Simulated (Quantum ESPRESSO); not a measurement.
## Bands by layer and vacuum level of monolayer H-MoS2

How far below the vacuum do the levels of monolayer H-MoS2 lie, and where along the normal do they sit?

Calculated with Quantum ESPRESSO 7.5; DFT, PBEsol, plane waves, ultrasoft GBRV pseudopotentials, scalar-relativistic.

The database entry behind the starting cell differs from later determinations by our own check (about 0.3 % long), so it need not match the best structure at ambient conditions.

### 1. Starting point

The structure is hexagonal, space group P6_3/mmc (No. 194). The conventional cell has a = 3.169 Å, b = 3.169 Å, c = 12.324 Å, α = 90.00°, β = 90.00°, γ = 120.00°. Mo has 6 S at 2.41 Å nearest. Nearest to S lie 3 Mo at 2.41 Å. Farther neighbours and most contacts between anions are not listed.

As a file:

```
Mo S
1.0
     3.16900    0.00000    0.00000
    -1.58450    2.74443    0.00000
     0.00000    0.00000   12.32400
Mo S
2 4
Cartesian
  1.5845 0.9148 9.2430
  0.0000 1.8296 3.0810
  1.5845 0.9148 4.6461
  0.0000 1.8296 10.8081
  1.5845 0.9148 1.5159
  0.0000 1.8296 7.6779
```

### 2. Projected DOS and spectra

projwfc.x splits the states by atom and shell, which the spectra need, since each shell has its own cross section.

Input file projwfc.in:

```
&projwfc
  prefix = 'pes'
  outdir = './tmp'
  filpdos = 'pes'
  ngauss = 0
  degauss = 0.00735
  DeltaE = 0.05
  Emin = -18.74
  Emax = 23.26
/
```

Launch:

```console
OMP_NUM_THREADS=1 mpirun -n 4 projwfc.x -nk 4 -in projwfc.in > projwfc.out
```

Output:

```text
Program PROJWFC v.7.5 starts

     This program is part of the open-source Quantum ESPRESSO suite
     for quantum simulation of materials; please cite
         "P. Giannozzi et al., J. Phys.:Condens. Matter 21 395502 (2009);
         "P. Giannozzi et al., J. Phys.:Condens. Matter 29 465901 (2017);
         "P. Giannozzi et al., J. Chem. Phys. 152 154105 (2020);
          URL
     in publications or presentations arising from this work. More details at

     Parallel version (MPI & OpenMP), running on       4 processor cores
     Number of MPI processes:                 4
     Threads/MPI process:                     1

     MPI processes distributed on     1 nodes
     K-points division:     npool     =       4
     35668 MiB available memory on the printing compute node when the environment starts

     ./tmp/pes.save/

     IMPORTANT: XC functional enforced from input :
     Exchange-correlation= PBESOL
                           (   1   4  10   8   0   0   0)
     Any further DFT definition will be discarded
     Please, verify this is what you really want

     G-vector sticks info
     --------------------
     sticks:   dense  smooth     PW     G-vecs:    dense   smooth      PW
     Sum         499     397    121                34659    24645    4289

     Using Slab Decomposition

     negative rho (up, down):  2.589E-04 0.000E+00

     Gaussian broadening (read from input): ngauss,degauss=   0    0.007350

     Calling projwave ....
     Subspace diagonalization in iterative solution of the eigenvalue problem:
     a serial algorithm will be used

  Problem Sizes
  natomwfc =           42
  nbnd     =           38
  nkstot   =           57
  npwx     =         3132
  nkb      =          108

     Atomic states used for projection
     (read from pseudopotential files):

     state #   1: atom   1 (Mo ), wfc  1 (l=0 m= 1)
     state #   2: atom   1 (Mo ), wfc  2 (l=1 m= 1)
     state #   3: atom   1 (Mo ), wfc  2 (l=1 m= 2)
     state #   4: atom   1 (Mo ), wfc  2 (l=1 m= 3)
     state #   5: atom   1 (Mo ), wfc  3 (l=2 m= 1)
     state #   6: atom   1 (Mo ), wfc  3 (l=2 m= 2)
     state #   7: atom   1 (Mo ), wfc  3 (l=2 m= 3)
     state #   8: atom   1 (Mo ), wfc  3 (l=2 m= 4)
     state #   9: atom   1 (Mo ), wfc  3 (l=2 m= 5)
     state #  10: atom   1 (Mo ), wfc  4 (l=0 m= 1)
     state #  11: atom   1 (Mo ), wfc  5 (l=1 m= 1)
     state #  12: atom   1 (Mo ), wfc  5 (l=1 m= 2)
     state #  13: atom   1 (Mo ), wfc  5 (l=1 m= 3)
     state #  14: atom   2 (Mo ), wfc  1 (l=0 m= 1)
     state #  15: atom   2 (Mo ), wfc  2 (l=1 m= 1)
     state #  16: atom   2 (Mo ), wfc  2 (l=1 m= 2)
     state #  17: atom   2 (Mo ), wfc  2 (l=1 m= 3)
     state #  18: atom   2 (Mo ), wfc  3 (l=2 m= 1)
     state #  19: atom   2 (Mo ), wfc  3 (l=2 m= 2)
     state #  20: atom   2 (Mo ), wfc  3 (l=2 m= 3)
     state #  21: atom   2 (Mo ), wfc  3 (l=2 m= 4)
     state #  22: atom   2 (Mo ), wfc  3 (l=2 m= 5)
     state #  23: atom   2 (Mo ), wfc  4 (l=0 m= 1)
     state #  24: atom   2 (Mo ), wfc  5 (l=1 m= 1)
     state #  25: atom   2 (Mo ), wfc  5 (l=1 m= 2)
     state #  26: atom   2 (Mo ), wfc  5 (l=1 m= 3)
     state #  27: atom   3 (S  ), wfc  1 (l=0 m= 1)
     state #  28: atom   3 (S  ), wfc  2 (l=1 m= 1)
     state #  29: atom   3 (S  ), wfc  2 (l=1 m= 2)
     state #  30: atom   3 (S  ), wfc  2 (l=1 m= 3)
     state #  31: atom   4 (S  ), wfc  1 (l=0 m= 1)
     state #  32: atom   4 (S  ), wfc  2 (l=1 m= 1)
     state #  33: atom   4 (S  ), wfc  2 (l=1 m= 2)
     state #  34: atom   4 (S  ), wfc  2 (l=1 m= 3)
     state #  35: atom   5 (S  ), wfc  1 (l=0 m= 1)
     state #  36: atom   5 (S  ), wfc  2 (l=1 m= 1)
     state #  37: atom   5 (S  ), wfc  2 (l=1 m= 2)
     state #  38: atom   5 (S  ), wfc  2 (l=1 m= 3)
     state #  39: atom   6 (S  ), wfc  1 (l=0 m= 1)
     state #  40: atom   6 (S  ), wfc  2 (l=1 m= 1)
     state #  41: atom   6 (S  ), wfc  2 (l=1 m= 2)
     state #  42: atom   6 (S  ), wfc  2 (l=1 m= 3)

 k =   0.0000000000  0.0000000000  0.0000000000
==== e(   1) =   -50.54959 eV ====
     psi = 0.481*[#   1]+0.481*[#  14]+0.006*[#  10]+0.006*[#  23]+0.005*[#  28]
          +0.005*[#  32]+0.005*[#  36]+0.005*[#  40]
    |psi|^2 = 1.000
==== e(   2) =   -50.54957 eV ====
     psi = 0.482*[#   1]+0.482*[#  14]+0.007*[#  10]+0.007*[#  23]+0.004*[#  28]
          +0.004*[#  32]+0.004*[#  36]+0.004*[#  40]
    |psi|^2 = 1.000
==== e(   3) =   -24.72479 eV ====
     psi = 0.487*[#   2]+0.487*[#  15]+0.004*[#  11]+0.004*[#  24]+0.002*[#  27]
          +0.002*[#  28]+0.002*[#  31]+0.002*[#  32]+0.002*[#  35]+0.002*[#  36]
          +0.002*[#  39]+0.002*[#  40]
    |psi|^2 = 1.000
==== e(   4) =   -24.72468 eV ====
     psi = 0.487*[#   2]+0.487*[#  15]+0.005*[#  11]+0.005*[#  24]+0.002*[#  27]
          +0.002*[#  28]+0.002*[#  31]+0.002*[#  32]+0.002*[#  35]+0.002*[#  36]
          +0.002*[#  39]+0.002*[#  40]
    |psi|^2 = 1.000
==== e(   5) =   -24.49529 eV ====
     psi = 0.243*[#   3]+0.243*[#   4]+0.243*[#  16]+0.243*[#  17]+0.006*[#  12]
          +0.006*[#  13]+0.006*[#  25]+0.006*[#  26]
    |psi|^2 = 1.000
==== e(   6) =   -24.49529 eV ====
     psi = 0.243*[#   3]+0.243*[#   4]+0.243*[#  16]+0.243*[#  17]+0.006*[#  12]
          +0.006*[#  13]+0.006*[#  25]+0.006*[#  26]
    |psi|^2 = 1.000
==== e(   7) =   -24.49526 eV ====
     psi = 0.243*[#   3]+0.243*[#   4]+0.243*[#  16]+0.243*[#  17]+0.006*[#  12]
          +0.006*[#  13]+0.006*[#  25]+0.006*[#  26]
    |psi|^2 = 1.000
==== e(   8) =   -24.49526 eV ====
     psi = 0.243*[#   3]+0.243*[#   4]+0.243*[#  16]+0.243*[#  17]+0.006*[#  12]
          +0.006*[#  13]+0.006*[#  25]+0.006*[#  26]
    |psi|^2 = 1.000
==== e(   9) =    -4.05343 eV ====
     psi = 0.206*[#  10]+0.206*[#  23]+0.141*[#  27]+0.141*[#  31]+0.141*[#  35]
          +0.141*[#  39]+0.008*[#   1]+0.008*[#  14]+0.001*[#   5]+0.001*[#  18]

    |psi|^2 = 0.999
==== e(  10) =    -3.77935 eV ====
     psi = 0.194*[#  10]+0.194*[#  23]+0.142*[#  27]+0.142*[#  31]+0.142*[#  35]
          +0.142*[#  39]+0.009*[#   1]+0.009*[#  14]+0.007*[#  28]+0.007*[#  32]
          +0.007*[#  36]+0.007*[#  40]
    |psi|^2 = 0.999
==== e(  11) =    -2.83008 eV ====
     psi = 0.230*[#  11]+0.230*[#  24]+0.130*[#  27]+0.130*[#  31]+0.130*[#  35]
          +0.130*[#  39]+0.009*[#   2]+0.009*[#  15]
    |psi|^2 = 0.999
==== e(  12) =    -2.37740 eV ====
     psi = 0.198*[#  11]+0.198*[#  24]+0.146*[#  27]+0.146*[#  31]+0.146*[#  35]
          +0.146*[#  39]+0.009*[#   2]+0.009*[#  15]
    |psi|^2 = 0.999
==== e(  13) =     3.98810 eV ====
     psi = 0.162*[#  28]+0.162*[#  32]+0.162*[#  36]+0.162*[#  40]+0.119*[#   5]
          +0.119*[#  18]+0.019*[#  10]+0.019*[#  23]+0.012*[#  27]+0.012*[#  31]
[...]
+0.052*[#  30]+0.052*[#  33]+0.052*[#  34]+0.052*[#  37]+0.052*[#  38]
          +0.052*[#  41]+0.052*[#  42]
[...]
+0.069*[#  40]+0.002*[#  10]+0.002*[#  23]
[...]
+0.004*[#  15]+0.002*[#  27]+0.002*[#  31]+0.002*[#  35]+0.002*[#  39]

[...]
+0.003*[#  10]+0.003*[#  23]+0.001*[#   1]+0.001*[#  14]
[...]
+0.070*[#  41]+0.070*[#  42]
[...]
+0.070*[#  41]+0.070*[#  42]
[...]
+0.071*[#  41]+0.071*[#  42]
[...]
+0.071*[#  41]+0.071*[#  42]
[...]
+0.004*[#  26]
[...]
+0.004*[#  26]
[...]
+0.004*[#  26]
[...]
+0.004*[#  26]
[...]
+0.080*[#  39]
[...]
k =   0.0000000000  0.0000000000  0.0642851347
[...]
+0.005*[#  32]+0.005*[#  36]+0.005*[#  40]
[...]
+0.005*[#  32]+0.005*[#  36]+0.005*[#  40]
[...]
+0.006*[#  13]+0.006*[#  25]+0.006*[#  26]
[...]
+0.006*[#  13]+0.006*[#  25]+0.006*[#  26]
[...]
+0.006*[#  13]+0.006*[#  25]+0.006*[#  26]
[...]
+0.006*[#  13]+0.006*[#  25]+0.006*[#  26]
[...]
+0.002*[#  28]+0.002*[#  32]+0.002*[#  36]+0.002*[#  40]
[...]
+0.006*[#  28]+0.006*[#  32]+0.006*[#  36]+0.006*[#  40]
[...]
+0.001*[#  24]
[...]
+0.002*[#  24]
[...]
+0.001*[#  23]
[...]
+0.002*[#  11]+0.002*[#  24]+0.001*[#   2]+0.001*[#  15]
[...]
+0.002*[#  10]+0.002*[#  23]+0.001*[#   1]+0.001*[#  14]
[...]
+0.002*[#  22]
[...]
+0.002*[#  22]
[...]
+0.004*[#  26]
[...]
+0.004*[#  26]
[...]
k =   0.0000000000  0.0000000000 -0.1285702694
[...]
+0.005*[#  32]+0.005*[#  36]+0.005*[#  40]
[...]
+0.004*[#  28]+0.004*[#  32]+0.004*[#  36]+0.004*[#  40]
[...]
+0.004*[#  28]+0.004*[#  32]+0.004*[#  36]+0.004*[#  40]
[...]
+0.003*[#  24]
[...]
+0.003*[#  24]
[...]
+0.002*[#  23]
[...]
+0.002*[#  23]
[...]
k =   0.0000000000  0.0962250449  0.0000000000
[...]
+0.009*[#   1]+0.009*[#  14]+0.001*[#   5]+0.001*[#  18]
[...]
+0.003*[#  35]+0.003*[#  39]+0.002*[#   2]+0.002*[#  15]
[...]
+0.002*[#   8]+0.002*[#   9]+0.002*[#  21]+0.002*[#  22]
[...]
+0.004*[#  31]+0.004*[#  35]+0.004*[#  39]+0.003*[#  24]
[...]
+0.002*[#  13]+0.002*[#  23]+0.002*[#  25]+0.002*[#  26]
[...]
+0.004*[#  37]+0.004*[#  38]+0.004*[#  41]+0.004*[#  42]
[...]
+0.004*[#  37]+0.004*[#  38]+0.004*[#  41]+0.004*[#  42]
[...]
k =   0.0000000000  0.0962250449  0.0642851347
[...]
k =   0.0000000000  0.0962250449 -0.1285702694
[...]
k =   0.0000000000  0.1924500897  0.0000000000
[...]
+0.001*[#  39]+0.001*[#  10]+0.001*[#  23]
[...]
+0.002*[#  13]+0.002*[#  25]+0.002*[#  26]
[...]
k =   0.0000000000  0.1924500897  0.0642851347
[...]
+0.005*[#  13]+0.005*[#  25]+0.005*[#  26]
[...]
+0.005*[#  13]+0.005*[#  25]+0.005*[#  26]
[...]
+0.002*[#  27]+0.002*[#  31]+0.002*[#  35]+0.002*[#  39]
[...]
+0.001*[#   6]+0.001*[#   7]+0.001*[#  19]+0.001*[#  20]
[...]
+0.001*[#  15]
[...]
+0.002*[#  13]+0.002*[#  25]+0.002*[#  26]
[...]
+0.010*[#  19]+0.010*[#  20]+0.010*[
[... cut ...]
[...]
+0.001*[#  18]
[...]
+0.001*[#  18]
[...]
+0.002*[#  20]
[...]
+0.002*[#  20]
[...]
k =   0.2500000000  0.5292377467  0.0000000000
[...]
+0.001*[#  26]
[...]
+0.001*[#  26]
[...]
psi = 0.245*[#   3]+0.245*[#   4]+0.245*[#  16]+0.245*[#  17]
[...]
+0.003*[#  16]+0.003*[#  17]
[...]
+0.001*[#  28]+0.001*[#  32]+0.001*[#  36]+0.001*[#  40]
[...]
+0.002*[#  31]+0.002*[#  35]+0.002*[#  39]
[...]
+0.001*[#  31]+0.001*[#  35]+0.001*[#  39]
[...]
+0.002*[#  16]+0.002*[#  17]
[...]
+0.001*[#  16]+0.001*[#  17]
[...]
+0.003*[#  35]+0.003*[#  39]+0.002*[#   2]+0.002*[#  15]
[...]
+0.002*[#   5]+0.002*[#  18]
[...]
+0.002*[#  16]+0.002*[#  17]
[...]
+0.022*[#  35]+0.022*[#  39]
[...]
+0.015*[#  35]+0.015*[#  39]+0.002*[#   2]+0.002*[#  15]
[...]
+0.003*[#  28]+0.003*[#  32]+0.003*[#  36]+0.003*[#  40]
[...]
+0.002*[#  28]+0.002*[#  32]+0.002*[#  36]+0.002*[#  40]
[...]
|psi|^2 = 0.982
==== e(  28) =    12.22617 eV ====
     psi = 0.340*[#   5]+0.340*[#  18]+0.028*[#   8]+0.028*[#   9]+0.028*[#  21]
[...]
+0.001*[#  12]+0.001*[#  13]+0.001*[#  25]+0.001*[#  26]
    |psi|^2 = 0.984
==== e(  29) =    12.82362 eV ====
     psi = 0.120*[#   6]+0.120*[#   7]+0.120*[#  19]+0.120*[#  20]+0.048*[#  29]
[...]
+0.048*[#  41]+0.048*[#  42]
    |psi|^2 = 0.872
==== e(  30) =    13.39002 eV ====
     psi = 0.164*[#   8]+0.164*[#   9]+0.164*[#  21]+0.164*[#  22]+0.054*[#  28]
[...]
+0.001*[#  38]+0.001*[#  41]+0.001*[#  42]
    |psi|^2 = 0.957
==== e(  31) =    13.61242 eV ====
     psi = 0.164*[#   8]+0.164*[#   9]+0.164*[#  21]+0.164*[#  22]+0.063*[#  28]
[...]
+0.002*[#  42]
    |psi|^2 = 0.975
==== e(  32) =    13.80424 eV ====
     psi = 0.126*[#   6]+0.126*[#   7]+0.126*[#  19]+0.126*[#  20]+0.052*[#  29]
[...]
+0.002*[#  40]+0.001*[#  27]+0.001*[#  31]+0.001*[#  35]+0.001*[#  39]
          +0.001*[#  11]+0.001*[#  24]
    |psi|^2 = 0.937
==== e(  33) =    14.71250 eV ====
     psi = 0.138*[#   6]+0.138*[#   7]+0.138*[#  19]+0.138*[#  20]+0.072*[#  28]
          +0.072*[#  32]+0.072*[#  36]+0.072*[#  40]+0.025*[#  27]+0.025*[#  31]
          +0.025*[#  35]+0.025*[#  39]+0.003*[#  29]+0.003*[#  30]+0.003*[#  33]
          +0.003*[#  34]+0.003*[#  37]+0.003*[#  38]+0.003*[#  41]+0.003*[#  42]

    |psi|^2 = 0.961
==== e(  34) =    15.24919 eV ====
     psi = 0.133*[#   6]+0.133*[#   7]+0.133*[#  19]+0.133*[#  20]+0.085*[#  28]
          +0.085*[#  32]+0.085*[#  36]+0.085*[#  40]+0.021*[#  27]+0.021*[#  31]
          +0.021*[#  35]+0.021*[#  39]+0.004*[#  29]+0.004*[#  30]+0.004*[#  33]
          +0.004*[#  34]+0.004*[#  37]+0.004*[#  38]+0.004*[#  41]+0.004*[#  42]

    |psi|^2 = 0.987
==== e(  35) =    16.82751 eV ====
     psi = 0.054*[#  12]+0.054*[#  13]+0.054*[#  25]+0.054*[#  26]+0.037*[#  10]
          +0.037*[#  23]+0.017*[#   8]+0.017*[#   9]+0.017*[#  21]+0.017*[#  22]
          +0.006*[#  29]+0.0
```

The job ended after 1.9 s (4 MPI ranks of Arm Neoverse V1, shared host; 7.7 s of CPU time).

Numbers from this step:

```yaml
zero_of_energy: valence-band maximum
gap_from_the_dos_mesh: 0.845 eV
share_of_occupied_states_in_no_projected_shell: 0.0072 of the occupied states in the window
```

The DOS has structure finer than the step of the table below, so its rows give means over 1 eV, whole bins alone (the curve runs from -16.7 to 6.63 eV). Peaks (eV: height): total -12.8: 9.68, -3.8: 8.88, 1.6: 9.41, 2.0: 10.5; S 3p -5.7: 4.26, -4.5: 3.91, -3.8: 5.14, -2.5: 5.28; Mo 4d -3.8: 3.11, -1.5: 4.4, 1.6: 6.38, 2.0: 6.19; S 3s -12.8: 7.3; Mo 5p -13.3: 1.32, -13.0: 1.37, -3.8: 0.360, -3.0: 0.298.

Table of DOS by E, zero at the valence-band maximum; means over each step; values in states/eV/cell:

```
E (eV)  total     S 3p    Mo 4d     S 3s    Mo 5p    Mo 5s
   -16      0        0        0        0        0        0
   -15  0.330  0.00554  0.00185    0.179   0.0389    0.105
   -14   1.41   0.0295   0.0318    0.785    0.361    0.204
   -13   6.10   0.0794    0.604     4.32    0.989    0.109
   -12  0.156  0.00128   0.0246    0.124  0.00565   1.7e-4
   -11      0        0        0        0        0        0
   -10      0        0        0        0        0        0
    -9      0        0        0        0        0        0
    -8      0        0        0        0        0        0
    -7  0.315    0.201   0.0639  0.00844   0.0151   0.0242
    -6   4.93     3.02     1.40   0.0833    0.208    0.188
    -5   3.66     2.21    0.958    0.197    0.173   0.0954
    -4   5.93     3.37     1.90    0.237    0.258    0.107
    -3   4.57     2.62     1.61    0.102    0.164   0.0240
    -2   5.11     3.43     1.29    0.118    0.194   0.0172
    -1   3.36     1.14     2.00   0.0528    0.107   0.0190
     0  0.131   0.0489   0.0726  0.00604  0.00101  0.00106
     1   2.02    0.556     1.32   0.0374   0.0166   0.0222
     2   7.82     2.54     4.74    0.141   0.0830   0.0549
     3   3.95     1.62     1.97    0.121   0.0438  0.00411
     4   2.21    0.921     1.06    0.115   0.0165  0.00288
     5  0.151   0.0124  0.00819  0.00675  0.00522   0.0624
     6   1.49    0.144   0.0706   0.0660    0.169    0.442
```

This run's widths, added to any smearing of the DOS itself: Gaussian 0.45 eV, Lorentzian 0.05 eV plus 0.05 an eV of depth. Intensity against binding energy, zero at the valence-band maximum; values in % of the maximum within 13 eV:

| binding energy (eV) | 21.2 eV | 40.8 eV | 900 eV | 1486.7 eV | 9251.7 eV |
| --- | --- | --- | --- | --- | --- |
| -1.0 | 0.943 | 0.839 | 1.05 | 0.783 | 0.264 |
| -0.5 | 1.42 | 1.28 | 1.53 | 1.13 | 0.346 |
| 0.0 | 4.46 | 4.34 | 4.66 | 3.43 | 0.879 |
| 0.5 | 18.2 | 18.4 | 18.4 | 13.4 | 2.85 |
| 1.0 | 66.8 | 68.7 | 66.4 | 48.1 | 8.87 |
| 1.5 | 94.8 | 90.9 | 94.0 | 67.7 | 12.9 |
| 2.0 | 67.3 | 45.0 | 65.9 | 46.4 | 10.6 |
| 2.5 | 88.5 | 65.3 | 88.0 | 62.6 | 14.7 |
| 3.0 | 72.6 | 60.3 | 71.9 | 51.4 | 11.2 |
| 3.5 | 77.7 | 65.3 | 76.9 | 55.0 | 11.8 |
| 4.0 | 84.1 | 68.8 | 86.2 | 62.5 | 17.0 |
| 4.5 | 72.6 | 57.2 | 78.8 | 58.5 | 20.9 |
| 5.0 | 51.3 | 39.3 | 54.0 | 39.5 | 12.7 |
| 5.5 | 57.8 | 44.0 | 57.9 | 41.5 | 11.0 |
| 6.0 | 65.3 | 49.9 | 64.8 | 46.3 | 12.3 |
| 6.5 | 30.4 | 22.4 | 30.8 | 22.2 | 6.99 |
| 7.0 | 8.35 | 6.29 | 8.95 | 6.60 | 2.43 |
| 7.5 | 3.17 | 2.60 | 3.86 | 2.97 | 1.35 |
| 8.0 | 1.83 | 1.66 | 2.66 | 2.14 | 1.21 |
| 8.5 | 1.24 | 1.28 | 2.25 | 1.91 | 1.28 |
| 9.0 | 0.908 | 1.12 | 2.19 | 1.94 | 1.49 |
| 9.5 | 0.700 | 1.09 | 2.38 | 2.19 | 1.84 |
| 10.0 | 0.560 | 1.19 | 2.86 | 2.71 | 2.44 |
| 10.5 | 0.459 | 1.46 | 3.81 | 3.69 | 3.47 |
| 11.0 | 0.385 | 2.08 | 5.74 | 5.63 | 5.46 |
| 11.5 | - | 3.64 | 10.4 | 10.3 | 10.1 |
| 12.0 | - | 8.90 | 25.6 | 25.4 | 25.1 |
| 12.5 | - | 25.6 | 74.0 | 73.7 | 72.9 |
| 13.0 | - | 31.7 | 96.5 | 96.7 | 97.1 |
| 13.5 | - | 17.9 | 59.1 | 59.7 | 61.7 |
| 14.0 | - | 9.10 | 32.2 | 32.7 | 35.1 |
| 14.5 | - | 5.25 | 19.4 | 19.9 | 22.1 |
| 15.0 | - | 2.83 | 10.4 | 10.6 | 11.8 |
| 15.5 | - | 1.51 | 5.17 | 5.24 | 5.68 |
| 16.0 | - | 0.960 | 3.12 | 3.14 | 3.31 |
| 16.5 | - | 0.688 | 2.15 | 2.15 | 2.23 |

Maxima picked by a test of local sharpness, so broad peaks and shoulders can be missing; peaks within 0.45 eV of a curve's cut are left out. Valence peaks, by row:

```csv
photon energy (eV),binding energy (eV),height (% of the maximum within 13 eV),main shell,its share (%)
21.2,5.841,68.81,Mo 4d,55.05
21.2,3.791,90.02,Mo 4d,60.76
21.2,2.541,89.23,Mo 4d,53.02
21.2,1.391,100,Mo 4d,77.22
40.8,12.84,33.58,S 3s,55.33
40.8,5.841,52.8,Mo 4d,88.04
40.8,3.791,74.5,Mo 4d,90.03
40.8,2.641,67.81,Mo 4d,87.99
40.8,1.341,100,Mo 4d,95.5
900,12.89,100,S 3s,86.11
900,5.841,68.32,Mo 4d,54.97
900,3.791,90.14,Mo 4d,60.12
900,2.541,88.72,Mo 4d,52.84
900,1.391,99.27,Mo 4d,77.05
1487,12.89,100,S 3s,89.15
1487,5.841,48.84,Mo 4d,56.31
1487,3.841,64.86,Mo 4d,60.65
1487,2.541,63.17,Mo 4d,54.33
1487,1.391,71.77,Mo 4d,78.03
9252,12.89,100,S 3s,95.87
9252,5.841,12.72,Mo 4d,30.29
9252,4.441,21.11,S 3s,51.49
9252,2.541,14.79,S 3s,38.33
9252,1.391,13.49,Mo 4d,58.19
```

Recipe: projected DOS times atomic cross section and asymmetry factor (linear light, 30° from the polarisation), occupied states only, a Lorentzian width of 0.05 eV growing by 0.05 eV per eV of binding energy, and a resolution of 0.45 eV. Curves are cut 10 eV under the photon energy, above any shell that the free atom's threshold puts out of reach, or at the lower edge of the window: 11.2 eV at 21.2 eV, 16.7 eV at 40.8 eV, 16.7 eV at 900 eV, 16.7 eV at 1486.7 eV and 16.7 eV at 9251.7 eV. Matrix elements of the solid and inelastic losses aren't modelled, nor non-dipole terms, which matter above 3 keV.

Share of each shell in the spectrum's area (%), by photon energy:

| shell | 21.2 eV | 40.8 eV | 900 eV | 1486.7 eV | 9251.7 eV |
| --- | --- | --- | --- | --- | --- |
| Mo 5s | 0.0 | 0.2 | 0.8 | 1.2 | 6.0 |
| Mo 5p | 0.2 | 0.2 | 0.7 | 1.1 | 1.9 |
| Mo 4d | 59.9 | 82.6 | 44.7 | 40.7 | 10.7 |
| S 3s | 0.0 | 9.5 | 29.3 | 37.7 | 76.0 |
| S 3p | 39.9 | 7.6 | 24.5 | 19.3 | 5.3 |

(Part 1 of 5 ends here.)

[Logs are printed without paths, hosts, clocks, repeated set-up lines and the standing remarks that a program may print on its own settings, such as how far it seeks lower states.]

[Hosts, paths, dates, database ids (printed as entryN), source tags and the programs' standing remarks are cut or masked in the printed files.]

[Maps of the electrostatic potential energy from the unnamed code leave out the sawtooth potential of an applied field or a dipole correction, so their vacuum need not be flat; work functions include it.]
